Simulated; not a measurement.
# Angle-resolved view of monolayer AsP, part 3 of 4

Wanted: the bands by layer, the work function or ionisation potential, and valence spectra of monolayer AsP.

DFT, PBEsol, plane-wave PAW, default files, scalar-relativistic (the session's first sound run).

So far, work function, upper face (eV): step 3 (relaxing the atoms) 4.12.

## 4. Bands by layer (continued)

Window up to 4.5 eV. Shell moments, by row:

| element | shell | occupied states an atom | centre of occupied part (eV) | rms width of occupied part (eV) | centre up to the window's top (eV) | rms width up to the window's top (eV) |
| --- | --- | --- | --- | --- | --- | --- |
| As | 4s | 1.777 | -10.32 | 3.638 | -9.277 | 4.888 |
| As | 4p | 3.144 | -4.658 | 3.24 | -1.914 | 4.28 |
| P | 3s | 1.638 | -9.794 | 3.916 | -8.146 | 5.515 |
| P | 3p | 3.308 | -4.859 | 3.313 | -2.258 | 4.451 |

Recipe: projected DOS times atomic cross section and asymmetry factor (unpolarised light, 60° from the beam), occupied states only, Fermi edge at 77 K, a Lorentzian width of 0.05 eV growing by 0 eV per eV of binding energy, and a resolution of 0.6 eV. Each atom is damped by exp[−depth/(λ cos θ)], θ = 0° from the normal, λ from the universal curve. Curves are cut 10 eV under the photon energy, above any shell that the free atom's threshold puts out of reach, or at the lower edge of the window: 11.2 eV at 21.2 eV, 17.2 eV at 150 eV, 17.2 eV at 1486.7 eV and 17.2 eV at 5414.7 eV. Matrix elements of the solid and inelastic losses aren't modelled, nor non-dipole terms, which matter above 3 keV.

Share of each shell in the spectrum's area (%), by photon energy:

| shell | 21.2 eV | 150 eV | 1486.7 eV | 5414.7 eV |
| --- | --- | --- | --- | --- |
| As 4s | 0.1 | 16.5 | 32.7 | 51.8 |
| As 4p | 74.6 | 13.7 | 32.5 | 23.2 |
| P 3s | 1.4 | 24.0 | 24.7 | 22.3 |
| P 3p | 23.9 | 45.8 | 10.1 | 2.7 |

Regions along c: top from 10.4 to 13.9 Å, middle from 7.3 to 10.1 Å.

States with weight above 0.08 nearest the zero at X of the zone, within the window kept, -7.9 to 4.8 eV (levels that the program groups as degenerate share a row):

| E (eV) | weight, total | weight, top | weight, middle |
| --- | --- | --- | --- |
| -3.04 | 1.00 | 0.06 | 0.77 |
| -2.86 | 1.00 | 0.21 | 0.49 |
| -2.59 | 1.00 | 0.10 | 0.68 |
| -1.96 | 1.00 | 0.16 | 0.54 |
| 0.91 | 1.00 | 0.09 | 0.68 |
| 0.92 | 1.00 | 0.10 | 0.67 |
| 0.99 | 1.00 | 0.11 | 0.65 |
| 1.08 | 1.00 | 0.13 | 0.60 |
| 2.21 | 1.00 | 0.27 | 0.42 |
| 2.77 | 1.00 | 0.27 | 0.42 |

States with weight above 0.08 nearest the zero at Γ of the zone, within the window kept, -7.9 to 4.8 eV (levels that the program groups as degenerate share a row):

| E (eV) | weight, total | weight, top | weight, middle |
| --- | --- | --- | --- |
| -4.08 | 1.00 | 0.05 | 0.80 |
| -2.59 | 1.00 | 0.13 | 0.59 |
| -2.15 | 1.00 | 0.09 | 0.67 |
| -0.36 | 1.00 | 0.24 | 0.39 |
| -0.08 | 1.00 | 0.28 | 0.40 |
| 1.16 | 1.00 | 0.07 | 0.76 |
| 2.31 | 1.00 | 0.09 | 0.69 |
| 3.33 | 1.00 | 0.06 | 0.79 |
| 3.57 | 1.00 | 0.28 | 0.05 |
| 4.07 | 1.00 | 0.28 | 0.10 |

States with weight above 0.08 nearest the zero at Y of the zone, within the window kept, -7.9 to 4.8 eV (levels that the program groups as degenerate share a row):

| E (eV) | weight, total | weight, top | weight, middle |
| --- | --- | --- | --- |
| -2.93 | 1.00 | 0.05 | 0.79 |
| -2.45 | 1.00 | 0.07 | 0.74 |
| -1.15 | 1.00 | 0.04 | 0.83 |
| -0.69 | 1.00 | 0.11 | 0.69 |
| 1.08 | 1.00 | 0.17 | 0.55 |
| 1.65 | 1.00 | 0.16 | 0.52 |
| 1.92 | 1.00 | 0.09 | 0.68 |
| 2.09 | 1.00 | 0.08 | 0.71 |
| 2.62 | 1.00 | 0.22 | 0.48 |
| 2.77 | 1.00 | 0.27 | 0.41 |

States with weight above 0.08 nearest the zero at S of the zone, within the window kept, -7.9 to 4.8 eV (levels that the program groups as degenerate share a row):

| E (eV) | weight, total | weight, top | weight, middle |
| --- | --- | --- | --- |
| -6.22 | 1.00 | 0.09 | 0.70 |
| -6.00 | 1.00 | 0.09 | 0.70 |
| -5.33 | 1.00 | 0.11 | 0.64 |
| -5.01 | 1.00 | 0.10 | 0.65 |
| -2.47 | 1.00 | 0.20 | 0.42 |
| -2.17 | 1.00 | 0.25 | 0.39 |
| 1.82 | 1.00 | 0.24 | 0.44 |
| 2.33 | 1.00 | 0.23 | 0.46 |
| 4.33 | 1.00 | 0.21 | 0.53 |
| 4.51 | 1.00 | 0.22 | 0.50 |

The largest force component on a free atom is 0.013 eV/Å, so the atoms are at rest for these settings too. At the Fermi level the DOS is 0.70 states/eV a cell, and on the broadened curves As 4p holds 46 % of the total there.

## 5. With spin–orbit coupling

This step: DFT, PBEsol, plane-wave PAW, default files, with spin-orbit coupling.

Spin–orbit coupling splits and shifts levels of heavy atoms, so the bands are solved again with spinors.

The input, input.yaml:

```yaml
crystal:
  lattice:
    - [3.5196375436, 0.0, 0.0]
    - [0.0, 4.1337274079, 0.0]
    - [0.0, 0.0, 17.3861444872]
  atoms:
    - { symbol: As, position: [0.0, 0.3812974258, 0.5700008136] }
    - { symbol: P, position: [0.5, -0.0007504212, 0.56208692] }
    - { symbol: P, position: [0.5, 0.9036554827, 0.43791308] }
    - { symbol: As, position: [0.0, 0.5216076357, 0.4299991864] }
kpoints:
  mp_grid: { grid: [8, 6, 1] }
  band_path:
    path:
      - [0.5, 0.0, 0.0]
      - [0.0, 0.0, 0.0]
      - [0.0, 0.5, 0.0]
      - [0.5, 0.5, 0.0]
      - [0.5, 0.0, 0.0]
    npoints: 15
scf:
  occupations: { method: fermi_dirac, width: 0.02 }
  n_extra_bands: 16
hamiltonian:
  xc: pbesol
  pseudopotentials: { kind: paw_fr }
output:
  forces: true
  write_potential: true
  volumetric_format: []
  fatbands: true
magnetization:
  noncollinear: true
  spin_orbit: true
```

Launch:

```
$ dft run input.yaml --threads 2 --pin off --max-ram 4096MiB --backend cpu --events-out ev --progress --plain --runs-dir out
```

Numbers of over 12 decimals in the logs are rounded to 6 here.

Log:

```text
[...]
non-collinear run that drives no moment, with spin-orbit: no starting moment large enough to seed its density (crystal.atoms[].spin), no starting occupations that ask for one, no magnetisation constraint and no magnetic field, so the semilocal B_xc is pinned to zero
Crystal: 4 atoms, lattice volume = 252.955 Å³
Basis set: ecut = 420 eV, 4897 PW (Γ), exchange–correlation on 48×60×240 points (8 copies of the dense FFT grid, shifted against one another)
Bands: 56, of which v1, the nominal top of the filled ones, is band 40 counted from 1 (39 counted from 0)
Symmetry: 4 space group operations + 4 with time reversal
[...]
k-points: 20 of 48
Projection manifold: j_resolved (fully-relativistic pseudo-atomic orbitals)
[...]
SCF iter   1: F=—  HF=-11106.107932 eV  |F-HF|=—  |Δ(HF+E_count)|=         —  Δρ=1.89e-2  dr2=8.57e-1  dr2_m=0.00e0 (ungated)  ethr=2.12e-3  |M|=0.00e0 ∫|m|=0.00e0 μB  |m|>n=0.0e0 m-floor=0.0e0 τ_xc=0.0e0  β_m=0.30  ⟨swp⟩=2.9  Hψ=4001  notcnv=0  defer=2
[...]
spin=Noncollinear: Resta preconditioning applied to the charge; magnetization (m_x, m_y, m_z) channels mix plain (no charge-response kernel on spin).
SCF iter   2: F=—  HF=-11105.968050 eV  |F-HF|=—  |Δ(HF+E_count)|=   1.40e-1  Δρ=1.32e-2  dr2=3.53e-1  dr2_m=0.00e0 (ungated)  ethr=2.12e-3  |M|=0.00e0 ∫|m|=0.00e0 μB  |m|>n=0.0e0 m-floor=0.0e0 τ_xc=0.0e0  β_m=0.91  ⟨swp⟩=2.6  Hψ=791  notcnv=0  defer=14
[...]
spin=Noncollinear: LDOS preconditioning applied to the charge; magnetization (m_x, m_y, m_z) channels mix plain (no charge-response kernel on spin).
SCF iter   3: F=—  HF=-11105.905772 eV  |F-HF|=—  |Δ(HF+E_count)|=   6.23e-2  Δρ=2.77e-3  dr2=5.61e-2  dr2_m=0.00e0 (ungated)  ethr=8.82e-4  |M|=0.00e0 ∫|m|=0.00e0 μB  |m|>n=0.0e0 m-floor=0.0e0 τ_xc=0.0e0  β_m=0.77  ⟨swp⟩=4.8  Hψ=1007  notcnv=0  defer=52
[...]
SCF iter   8: F=-11105.891112 eV  HF=-11105.891112 eV  |F-HF|=4.26e-8  |Δ(HF+E_count)|=   4.51e-7  Δρ=2.49e-6  dr2=1.44e-8  dr2_m=0.00e0 (ungated)  ethr=2.50e-10  |M|=0.00e0 ∫|m|=0.00e0 μB  |m|>n=0.0e0 m-floor=0.0e0 τ_xc=0.0e0  ⟨swp⟩=21.3  Hψ=4908  notcnv=0
SCF 1 converged in 8 iterations: F = -11105.891112 eV  dr2 = 1.44e-8
[...]
SCF converged after 8 iterations
Magnetization: |M| = 0.0000 μB,  M = (+0.0000, +0.0000, +0.0000) μB
Absolute magnetization: 0.0000 μB (∫|m|)
  site 0: m = (+0.0000, +0.0000, +0.0000) μB, |m| = 0.0000 μB  (R = 0.98 Å)
  site 1: m = (+0.0000, +0.0000, +0.0000) μB, |m| = 0.0000 μB  (R = 0.91 Å)
  site 2: m = (+0.0000, +0.0000, +0.0000) μB, |m| = 0.0000 μB  (R = 0.91 Å)
  site 3: m = (+0.0000, +0.0000, +0.0000) μB, |m| = 0.0000 μB  (R = 0.98 Å)
Free energy (F): -11105.891112 eV
[...]
Internal energy: -11105.889765 eV  (E = F + TS)
E sigma→0 (E₀):  -11105.890438 eV
Entropy (-TS):   -0.001347 eV (-0.337 meV/atom)
Fermi energy:    0.163031 eV
[...]
--- Forces (eV/Å), atoms counted from 1 ---
  atom   1  As     0.00000000    -0.00284009     0.01346616
  atom   2  P      0.00000000    -0.00463600     0.01222767
  atom   3  P      0.00000000     0.00463600    -0.01222767
  atom   4  As     0.00000000     0.00284009    -0.01346616
  max |Σ_I F_I| component: 1.73e-18 eV/Å
--- Band table (eV; the first three rows and the last of 20) ---
  k-point 0: bands = [... 36 lower, -1.9758, -1.9758, -0.1931, -0.1931, 0.0803, 0.0803, 1.3257, 1.3257, ... 12 higher]
  k-point 1: bands = [... 36 lower, -1.3790, -1.3790, -1.0320, -1.0320, 0.6231, 0.6231, 1.6697, 1.6697, ... 12 higher]
  k-point 2: bands = [... 36 lower, -1.9913, -1.9913, 0.1635, 0.1635, 0.8775, 0.8775, 1.3521, 1.3521, ... 12 higher]
  k-point 19: bands = [... 36 lower, -2.3057, -2.3057, -1.9989, -1.9989, 1.9764, 1.9764, 2.5000, 2.5000, ... 12 higher]
```

Elapsed: 2.3 min, on 2 threads of Arm Neoverse V2, shared host; peak memory 1.2 GiB.

Numbers from this step:

```yaml
free_energy: -11105.8911 eV
energy_at_zero_smearing: -11105.8904 eV
smearing_term_ts: 0.001347 eV
fermi_energy: 0.1630 eV
work_function_upper_face: 4.097 eV
work_function_lower_face: 4.097 eV
```

Electronic bands along the path, in eV, zero at the Fermi level; # counts the bands kept:

| point | #7 | #8 | #9 | #10 | #11 | #12 | #13 | #14 |
| --- | --- | --- | --- | --- | --- | --- | --- | --- |
| X | -2.60 | -2.60 | -1.96 | -1.96 | 0.91 | 0.91 | 0.92 | 0.92 |
| 0.53 of the way | -2.20 | -2.20 | -1.05 | -1.05 | 0.49 | 0.49 | 1.26 | 1.26 |
| Γ | -2.14 | -2.14 | -0.36 | -0.36 | -0.08 | -0.08 | 1.16 | 1.16 |
| 0.47 of the way | -1.70 | -1.70 | -0.85 | -0.85 | 0.69 | 0.69 | 1.47 | 1.47 |
| Y | -1.14 | -1.14 | -0.69 | -0.69 | 1.08 | 1.08 | 1.62 | 1.62 |
| 0.53 of the way | -2.36 | -2.36 | -2.19 | -2.19 | 2.10 | 2.10 | 2.77 | 2.77 |
| S | -2.47 | -2.47 | -2.16 | -2.16 | 1.81 | 1.81 | 2.34 | 2.34 |
| 0.53 of the way | -2.32 | -2.32 | -2.20 | -2.20 | 1.71 | 1.71 | 1.86 | 1.86 |
| X | -2.60 | -2.60 | -1.96 | -1.96 | 0.91 | 0.91 | 0.92 | 0.92 |

The two runs compared:

| quantity | this run | base run | difference |
| --- | --- | --- | --- |
| work function, upper face (eV) | 4.0974 | 4.0964 | 0.00100 |
| work function, lower face (eV) | 4.0974 | 4.0964 | 0.00100 |

Of the bands kept, 4 cross the Fermi level on this path (spinor bands, one electron each).

## 6. With r²SCAN

This step: DFT, r2SCAN, plane-wave PAW, default files, scalar-relativistic.

The run is repeated with r²SCAN on the same cell, to see how much the levels hang on the functional.

The input, input.yaml:

```yaml
crystal:
  lattice:
    - [3.5196375436, 0.0, 0.0]
    - [0.0, 4.1337274079, 0.0]
    - [0.0, 0.0, 17.3861444872]
  atoms:
    - { symbol: As, position: [0.0, 0.3812974258, 0.5700008136] }
    - { symbol: P, position: [0.5, -0.0007504212, 0.56208692] }
    - { symbol: P, position: [0.5, 0.9036554827, 0.43791308] }
    - { symbol: As, position: [0.0, 0.5216076357, 0.4299991864] }
kpoints:
  mp_grid: { grid: [8, 6, 1] }
scf:
  occupations: { method: fermi_dirac, width: 0.02 }
  n_extra_bands: 8
hamiltonian:
  xc: r2scan
  pseudopotentials: { kind: paw }
output:
  forces: true
  write_potential: true
  volumetric_format: []
  eigenstates:
    kpoints:
      - [0.5, 0.0, 0.0]
      - [0.45833333, 0.0, 0.0]
      - [0.41666667, 0.0, 0.0]
      - [0.375, 0.0, 0.0]
      - [0.33333333, 0.0, 0.0]
      - [0.29166667, 0.0, 0.0]
      # [... 40 more points ...]
      - [0.5, 0.08333333, 0.0]
      - [0.5, 0.04166667, 0.0]
    e_range: [-8.0, 6.0]
    unfold:
      supercell_matrix: [[1, 0, 0], [0, 1, 0], [0, 0, 1]]
      layers:
        axis: 3
        edges: [0.20131, 0.402619, 0.416999, 0.583001, 0.597381, 0.79869]
```

Log:

```text
[...]
Crystal: 4 atoms, lattice volume = 252.955 Å³
Basis set: ecut = 500 eV, 6461 PW (Γ), exchange–correlation on 108×128×512 points (64 copies of the dense FFT grid, shifted against one another)
Bands: 28, of which v1, the nominal top of the filled ones, is band 20 counted from 1 (19 counted from 0)
Symmetry: 4 space group operations
[...]
k-points: 20 of 48
[...]
SCF iter   1: F=—  HF=-11246.977651 eV  |F-HF|=—  |Δ(HF+E_count)|=         —  Δρ=3.47e-3  dr2=4.66e-2  dr2_τ=1.73e-2  ethr=1.77e-3  ⟨swp⟩=8.8  Hψ=3243  notcnv=0  defer=1
[...]
SCF iter   7: F=-11247.003951 eV  HF=-11247.003951 eV  |F-HF|=3.77e-8  |Δ(HF+E_count)|=   2.15e-7  Δρ=2.72e-6  dr2=3.83e-8  dr2_τ=7.47e-10  ethr=2.50e-10  ⟨swp⟩=18.4  Hψ=4697  notcnv=0
SCF 1 converged in 7 iterations: F = -11247.003951 eV  dr2 = 3.83e-8
[...]
WARN: The output density's exchange-correlation potential varies sharply where the density is thin. Do not read a vacuum level from v_tot or v_xc, or from such a field of the output density. On a cell that repeats whose density bears no net charge and no dipole along the vacuum's axis use v_es (v_loc + v_h of the components); under efield.dipole_correction with no amplitude use v_es + v_field, which holds any externa [...]
SCF converged after 7 iterations
Free energy (F): -11247.003951 eV
[...]
Internal energy: -11247.002619 eV  (E = F + TS)
E sigma→0 (E₀):  -11247.003285 eV
Entropy (-TS):   -0.001332 eV (-0.333 meV/atom)
Fermi energy:    0.151347 eV
[...]
--- Forces (eV/Å), atoms counted from 1 ---
  atom   1  As     0.00000000    -0.28138272    -0.03483047
  atom   2  P      0.00000000     0.27707373    -0.05298874
  atom   3  P      0.00000000    -0.27707373     0.05298874
  atom   4  As     0.00000000     0.28138272     0.03483047
  max |Σ_I F_I| component: 0.00e0 eV/Å
--- Band table (eV; the first three rows and the last of 20) ---
  k-point 0: bands = [... 16 lower, -4.1913, -2.5763, -2.1800, -0.2870, 0.1629, 1.6353, 2.7006, 3.6435, ... 4 higher]
  k-point 1: bands = [... 16 lower, -4.0063, -2.1388, -1.4637, -1.1289, 0.7305, 1.9589, 2.3884, 2.9370, ... 4 higher]
  k-point 2: bands = [... 16 lower, -2.8128, -2.1976, -2.1327, 0.1210, 1.1386, 1.4960, 2.1008, 2.8330, ... 4 higher]
  k-point 19: bands = [... 16 lower, -5.4388, -5.0931, -2.4789, -2.2020, 2.1407, 2.7584, 4.8317, 4.9695, ... 4 higher]
```

Run time: 22 s. Hardware: 2 threads; peak memory 0.98 GiB.

Numbers from this step:

- free energy: -11247.0040 eV
- energy at zero smearing: -11247.0033 eV
- smearing term TS: 0.001332 eV
- Fermi energy: 0.1513 eV
- work function, upper face: 4.113 eV
- work function, lower face: 4.113 eV

A(k,E), total over k along the path and E. Zero: Fermi level.

Ten even steps from '0' (0.02 eV⁻¹) to '9' (3.24 eV⁻¹), each cell a mean:
```
314235622421466646643222254754
435223334466446656433344465574
383322322364468754212333336254
966320133224555551000000003438
854620011124543320000000000578
133233112321121000000000000121
000012443101331110000000000000
000013443103113440000000000000
000232111331003443000000000000
123310000251122114200000000111
443321123545541002511222223554
567666655323544200376666665445
842122221002455511222111111137
441000000024455674331000002564
444210122363213475432000025444
224654433521133243134101353332
332245555223310014103535522433
013333554431000002301364235310
000136543100000000421355662000
000022112200000000166655310000
000020000120000000012110000000
000110000021000000000000000000
```
Columns: k along the path (Å⁻¹) from 0 to 3.31 (not evenly spaced); rows upwards: E (eV) from -7.7 to 3.12.

Peaks of A(k,E) at the labelled points: for each region the eleven nearest the zero at most, each over 6 % of that point's highest, and the highest may be left out; weight and spread sum the levels within three half widths or 0.3 eV, so near peaks share levels. Peaks of the spectral function, the first 40 of 90 rows:

| point | weight on | E (eV) | A (1/eV) | weight near the peak | rms spread of levels (eV) |
| --- | --- | --- | --- | --- | --- |
| X | total | -4.94 | 1.724 | 1 | 0 |
| X | total | -3.96 | 1.905 | 1 | 0 |
| X | total | -2.96 | 3.121 | 3 | 0.192 |
| X | total | -2.04 | 1.869 | 1 | 0 |
| X | total | 1.2 | 5.7 | 4 | 0.082 |
| X | total | 2.38 | 1.928 | 1 | 0 |
| X | total | 3.02 | 1.818 | 1 | 0 |
| X | top | -4.94 | 0.206 | 0.12 | 0 |
| X | top | -3.96 | 0.192 | 0.098 | 0 |
| X | top | -2.96 | 0.467 | 0.371 | 0.153 |
| X | top | -2.04 | 0.287 | 0.159 | 0 |
| X | top | 1.2 | 0.597 | 0.418 | 0.085 |
| X | top | 2.38 | 0.483 | 0.267 | 0 |
| X | top | 3.02 | 0.467 | 0.264 | 0 |
| X | middle | -4.94 | 1.112 | 0.643 | 0 |
| X | middle | -3.96 | 1.334 | 0.709 | 0 |
| X | middle | -3.2 | 1.839 | 1.939 | 0.203 |
| X | middle | -2.94 | 1.862 | 1.939 | 0.203 |
| X | middle | -2.04 | 1.034 | 0.538 | 0 |
| X | middle | 1.2 | 3.732 | 2.611 | 0.08 |
| X | middle | 2.38 | 0.872 | 0.431 | 0 |
| X | middle | 3.02 | 0.787 | 0.421 | 0 |
| Γ | total | -4.34 | 1.807 | 1 | 0 |
| Γ | total | -2.7 | 2.005 | 2 | 0.198 |
| Γ | total | -2.34 | 2.001 | 2 | 0.198 |
| Γ | total | -0.42 | 1.939 | 2 | 0.225 |
| Γ | total | 0 | 1.946 | 2 | 0.225 |
| Γ | total | 1.48 | 1.747 | 1 | 0 |
| Γ | total | 2.56 | 1.808 | 1 | 0 |
| Γ | top | -5.32 | 0.36 | 0.231 | 0.07 |
| Γ | top | -4.36 | 0.109 | 0.052 | 0 |
| Γ | top | -2.72 | 0.251 | 0.22 | 0.194 |
| Γ | top | -2.36 | 0.197 | 0.22 | 0.194 |
| Γ | top | -0.42 | 0.464 | 0.516 | 0.224 |
| Γ | top | 0 | 0.515 | 0.516 | 0.224 |
| Γ | top | 1.48 | 0.136 | 0.07 | 0 |
| Γ | top | 2.56 | 0.176 | 0.092 | 0 |
| Γ | middle | -5.26 | 1.911 | 1.274 | 0.073 |
| Γ | middle | -4.34 | 1.398 | 0.795 | 0 |
| Γ | middle | -2.7 | 1.211 | 1.262 | 0.198 |

From the Fermi level. Table of planar mean, electrostatic potential by z:

z (Å), planar mean, electrostatic potential (eV) and a bar from the least value:
```
        0        4.1 ##############################
        1        4.1 ##############################
        2        4.1 ##############################
        3        4.1 ##############################
        4        4.1 ##############################
        5        4.1 ##############################
        6        3.5 #############################
        7       -5.3 #########
        8       -8.8 #
        9       -2.3 ################
       10       -9.4 
       11        2.0 #########################
       12        4.0 ##############################
       13        4.1 ##############################
       14        4.1 ##############################
       15        4.1 ##############################
       16        4.1 ##############################
       17        4.1 ##############################
```

Levels are drawn here with a half width of 0.2 eV, so heights of A(k,E) don't compare between steps with other widths.

Side by side:

| quantity | this run | base run | difference |
| --- | --- | --- | --- |
| work function, upper face (eV) | 4.1128 | 4.0964 | 0.0164 |
| work function, lower face (eV) | 4.1128 | 4.0964 | 0.0164 |

(Continued in part 4 of 4.)

[Logs are printed without paths, hosts, clocks, repeated set-up lines and the standing remarks that a program may print on its own settings, such as how far it seeks lower states.]

[Hosts, paths, dates, database ids (printed as entryN), source tags and the programs' standing remarks are cut or masked in the printed files.]

[Maps of the electrostatic potential energy from the program leave out the sawtooth potential of an applied field or a dipole correction, so their vacuum need not be flat; work functions include it.]
